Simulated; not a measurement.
# Charge state 0 of H_O in Na2WO4 (Fd-3m), part 2 of 2

How does the lattice of Na2WO4 (Fd-3m) respond to H_O at charge 0, and which states lie at the filling edge? The model is a cell of 56 host atoms with 1 O taken out and 1 H put in.

Plane-wave PAW DFT, PBEsol; relaxation and single points of a defect supercell.

So far: The starting structure; Geometry, PBEsol.

## Step 3: Single point on the relaxed structure

Level of this step: plane-wave PAW DFT, PBEsol; single point of a neutral defect supercell on the structure relaxed with PBEsol.

The relaxed structure is kept and the sampling changed to a 2×2×2 shifted mesh. This run also reports how far each state near the gap is spread, and the spin density at the nuclei.

The sampling is now a 2×2×2 shifted mesh.

q0_M1.point/input.yaml reads:

```yaml
crystal:
  checkpoint: "../q0_M1.relax.run"
  host: checkpoint
basis:
  ecutwfc: 420
  xc_grid: 2
hamiltonian:
  xc: pbesol
kpoints:
  mp_grid: { grid: [2, 2, 2], shift: [0.5, 0.5, 0.5] }
magnetization:
  spin_polarized: true
  initial_magnetization: 1
  spin_locking: { lock_magnetization: hard }
scf:
  occupations: { method: fermi_dirac, width: 0.01 }
  max_iter: 60
output:
  forces: true
  eigenvalues: true
  charged_corrections:
    epsilon: 2.87
    static_epsilon: 6.09
    defect_position: [0.386712, 0.386712, 0.386712]
  eigenstates: { localisation: true }
  populations: true
  efg: {}
checkpoint:
  read: "../q0_M1.relax.run"
  write: "../q0_M1.point.run"
  compress: false
  write_wavefunctions: false
  write_every: 100000
```

The run is started by

```
$ dft run input.yaml --threads 4 --pin off --max-ram 7536MiB --backend cpu --events-out ev --progress --plain --runs-dir out
```

Numbers of over 12 decimals in the logs are rounded to 6 here.

What it wrote:

```text
[...]
crystal.checkpoint: the structure is that of <dir>, a `relax` run, at its step 7: its result, under pbesol at a charge of 0 e; 56 atoms read, 0 with a starting moment; crystal.structure_sha256 for this input is
W: output.efg is read without spin–orbit coupling, which moves field gradients at and beside such atoms by some per cent and up to a factor of two; PAW files take it under magnetization.noncollinear and magnetization.spin_orbit
[...]
Crystal: 56 atoms, lattice volume = 755.835 Å³
Basis set: ecut = 420 eV, 14771 PW (Γ), exchange–correlation on 128×128×128 points (8 copies of the dense FFT grid, shifted against one another)
Bands: 278, of which v1, the nominal top of the filled ones, is band 222 counted from 1 (221 counted from 0)
Symmetry: 1 space group operations
[...]
k-points: 4 of 8 (time reversal used)
[...]
Starting moments: Σ|m| = 1 μB on 56 of 56 sites; this step starts from the density that it was given
[...]
SCF iter   6: F=-123105.108934 eV  HF=-123105.108934 eV  |F-HF|=7.65e-8  |Δ(HF+E_count)|=   5.42e-8  Δρ=1.78e-6 (↑1.78e-6 ↓1.73e-6)  dr2=9.38e-8  dr2_m=5.65e-10  M=1.000 μB ∫|m|=1.089 μB  ethr=2.26e-11  ⟨swp⟩=5.1  Hψ=6669  notcnv=0
SCF 1 converged in 6 iterations: F = -123105.108934 eV  dr2 = 9.38e-8
[...]
SCF converged after 6 iterations
Stability checked in part: among states of this total moment the steps that led to this state did not find it unstable. No probe was made; neither looks for a lower state of another moment (fixed_total_moment; see scf.lower_state_search)
Magnetization: 1.0000 μB (222.0000 up, 221.0000 down)
Absolute magnetization: 1.0918 μB (∫|ρ↑−ρ↓|, with the PAW one-centre terms)
[...]
Per-site moments (μB) at R_I (Å): [(-1.6423322915072765e-6, 0.956119), (7.752937814227672e-5, 0.978311), (1.972120128625801e-5, 0.964117), [... 53 left out ...]
Free energy (F): -123105.108934 eV
[...]
Internal energy: -123105.108934 eV  (E = F + TS)
E sigma→0 (E₀):  -123105.108934 eV
Fermi energy:    8.593847 (↑ 8.593847, ↓ 6.847201) eV
[...]
--- Forces (eV/Å), atoms counted from 1 ---
  atom   1  Na    -0.00105806    -0.00584037    -0.00242230
  atom   2  Na    -0.00024357     0.00016588     0.00115621
  [... 2 atoms left out ...]
  atom   5  Na    -0.00480563    -0.00061001    -0.00092280
  [... 3 atoms left out ...]
  atom   9  Na     0.00142347    -0.00141297    -0.00160326
  [... 14 atoms left out ...]
  atom  24  W      0.01479749     0.01266974     0.00544507
  [... 4 atoms left out ...]
  atom  29  O     -0.00840560     0.00441235    -0.00165671
  [... 4 atoms left out ...]
  atom  34  O     -0.00192037     0.00005938     0.00315490
  [... 7 atoms left out ...]
  atom  42  O      0.00426439    -0.00594143    -0.00234647
  [... 4 atoms left out ...]
  atom  47  O     -0.00824823     0.00178313     0.00138221
  [... 4 atoms left out ...]
  atom  52  O     -0.00782648    -0.00162562     0.00785439
  atom  53  H     -0.00194924    -0.00146954    -0.00013825
  [... 3 atoms left out ...]
  max |Σ_I F_I| component: 6.72e-5 eV/Å
--- PAW observables at the nuclei: V_zz in 10²¹ V/m², potentials from the cell's mean, atoms counted from 1 ---
  atom   1  Na V_zz =    +1.265657   η = 0.4199   by run symmetry: allowed
            electrostatic potential = -979.452606 V   contact ρ = 5876.084812 e/Å³   contact ρ_s (e/Å³): all electrons -0.001866, valence -0.001729
  [... 6 lines on atoms farther from the defect left out ...]
  atom   5  Na V_zz =    +1.269260   η = 0.4267   by run symmetry: allowed
[...]
atom   9  Na V_zz =    +1.175543   η = 0.4309   by run symmetry: allowed
[...]
atom  24  W  V_zz =   -27.969139   η = 0.8186   by run symmetry: allowed
[...]
atom  29  O  V_zz =    +1.834718   η = 0.2212   by run symmetry: allowed
[...]
atom  34  O  V_zz =    +1.802058   η = 0.2134   by run symmetry: allowed
[...]
atom  42  O  V_zz =    +3.641367   η = 0.5498   by run symmetry: allowed
[...]
atom  47  O  V_zz =    +3.000801   η = 0.7368   by run symmetry: allowed
[...]
atom  52  O  V_zz =    +3.273456   η = 0.5897   by run symmetry: allowed
[...]
atom  53  H  V_zz =    +1.086714   η = 0.2093   by run symmetry: allowed
[...]
--- Band table (eV; the first three rows and the last of 8) ---
[...]
[... further k-points left out ...]
--- Löwdin populations: 56 sites ---
  site symbol       q [e]    m [muB]
     0     Na      8.2652     0.0011
     1     Na      8.2622     0.0003
  [... 2 atoms left out ...]
     4     Na      8.2654     0.0020
  [... 3 atoms left out ...]
     8     Na      8.2638     0.0020
  [... 14 atoms left out ...]
    23      W     12.6635     0.6696
  [... 4 atoms left out ...]
    28      O      6.7448     0.0072
  [... 4 atoms left out ...]
    33      O      6.7424     0.0002
  [... 7 atoms left out ...]
    41      O      6.7248    -0.0101
  [... 4 atoms left out ...]
    46      O      6.7326     0.0038
  [... 4 atoms left out ...]
    51      O      6.7896     0.2115
    52      H      1.2610     0.0017
  [... 3 atoms left out ...]
  spilling = 0.004619 (of n_electrons = 443.000000)
```

Wall time 2 min (4 threads of Arm Neoverse V1, shared host); peak memory 4.2 GiB.

Under PBEsol at a 2×2×2 shifted mesh the largest force component on this structure is 0.02 eV/Å.

From eigenstates.tsv, first k-point; energies on the run's zero. The participation number counts the atoms that a state is spread over, of 56; bands count from 0.

```csv
spin,band,energy (eV),occupation,participation,largest share on,share
down,215,4.168,1.00,21.3,O33,0.09
down,216,4.191,1.00,25.8,O51,0.08
down,217,4.201,1.00,28.0,O40,0.06
down,218,4.210,1.00,25.7,O36,0.06
down,219,4.431,1.00,4.5,O52,0.44
down,220,4.574,1.00,2.7,O52,0.59
down,221,9.149,0.00,4.3,W24,0.43
down,222,9.158,0.00,4.2,W24,0.44
down,223,9.451,0.00,24.3,W24,0.10
down,224,9.532,0.00,15.4,W23,0.15
down,225,9.537,0.00,14.8,W21,0.18
up,216,4.168,1.00,24.5,O40,0.09
up,217,4.188,1.00,25.3,O51,0.08
up,218,4.208,1.00,26.1,O43,0.06
up,219,4.261,1.00,13.1,O52,0.17
up,220,4.491,1.00,3.0,O52,0.56
up,221,8.280,1.00,3.7,W24,0.45
up,222,8.918,0.00,3.8,W24,0.45
up,223,9.380,0.00,17.6,W24,0.17
up,224,9.529,0.00,15.6,W22,0.14
up,225,9.534,0.00,14.7,W21,0.17
up,226,9.558,0.00,18.9,W22,0.14
```

Under PBEsol at the first k-point of a 2×2×2 shifted mesh, the highest filled state is spin up, spread over 4 of 56 atoms, and the lowest empty one, 0.64 eV above it, is spin up, spread over 4 of 56 atoms.

Löwdin populations of the atoms near the centre, and their excess over far atoms of the same element, which can also hold differences between inequivalent host sites (the log counts sites from 0):

```csv
atom,distance from the centre (Å),electrons,excess
H53,0.39,1.261,-
W24,1.96,12.664,0.396
Na1,2.49,8.265,0.000
Na5,2.50,8.265,0.001
Na9,2.52,8.264,-0.001
O52,2.89,6.790,0.056
O42,3.03,6.725,-0.009
O47,3.04,6.733,-0.001
```

The largest moments in the atoms' spheres: W24 0.22, O52 0.16, H53 0.02, O42 -0.01, O25 0.01, O29 0.01 μB.

Isotropic hyperfine couplings from the contact spin densities (Fermi contact term with core polarisation, no dipolar part), the largest:

```csv
atom,isotope,distance from the centre (Å),contact spin density (e/Å³),A (MHz)
W24,183W,1.96,4.14,115.7
Na16,23Na,3.82,0.0837,14.7
W17,183W,3.66,0.347,9.7
O52,17O,2.89,0.107,-9.6
O25,17O,3.20,0.104,-9.4
O29,17O,3.19,0.102,-9.1
H53,1H,0.39,0.0116,7.7
O33,17O,5.33,0.0574,-5.2
O37,17O,4.28,0.0464,-4.2
Na9,23Na,2.52,0.0212,3.7
```

From the caveats of place-levels on the PBEsol run of this state at a 2×2×2 shifted mesh, each cut to its opening words:

- charge 0 (1 μB): its alignment with the host at atomic sites is doubtful: the mean over the far sites moves by +0.0574 eV from their farther parts to their nearer, more than [...]

## Step 4: What came out

```
charge                                                                 : 0
total moment                                                           : 1.00 μB, locked in the input
energy gained in the first finished relaxation of this state as set up : 1.50 eV, from the randomly displaced start
largest displacement from the ideal sites                              : 0.38 Å
neighbours of H53                                                      : W 1.75, Na 2.48, O 2.52, Na 2.75, Na 2.81, O 2.91, O 2.96, O 2.97 Å
move of H53 off its site                                               : 0.39 Å
highest filled state at the first k-point                              : spin up, spread over 4 of 56 atoms
lowest empty state at the first k-point                                : 0.64 eV above it, spin up, spread over 4 of 56 atoms
largest contact hyperfine coupling                                     : 116 MHz (183W, W24)
```

In words: At charge 0 the cell relaxes by 1.50 eV from its start (a figure that depends in part on that start) in its first finished relaxation; after the last one (PBEsol) atoms stand up to 0.38 Å from the ideal sites; at the first k-point the highest filled state is spread over 4 of 56 atoms and the lowest empty one lies 0.64 eV above it. place-levels (PBEsol) holds charge 0 at 1 μB, and puts (+1/0) at 3.60 eV and (0/−1) at 4.28 eV above the valence top, with a gap of 4.98 eV. The energy fell by 1.505 eV from the randomly displaced start; against the sites as typed, H53 ends farthest off, by 0.38 Å, once the mean shift is taken out. What this leaves open: PBEsol makes the gap too small and tends to spread out bound carriers; spin–orbit coupling, which can matter with heavy atoms, is left out.

[Logs are printed without paths, hosts, clocks, repeated set-up lines and the standing remarks that a program may print on its own settings, such as how far it seeks lower states.]

[Hosts, paths, dates, database ids (printed as entryN), source tags and the programs' standing remarks are cut or masked in the printed files.]

[A defect's name tells the site on which it was built; relaxed atoms can leave that site.]

[For some hosts the program warned that the k-mesh of the response run may be too coarse for force constants and the static dielectric constant; such warnings are not shown here.]
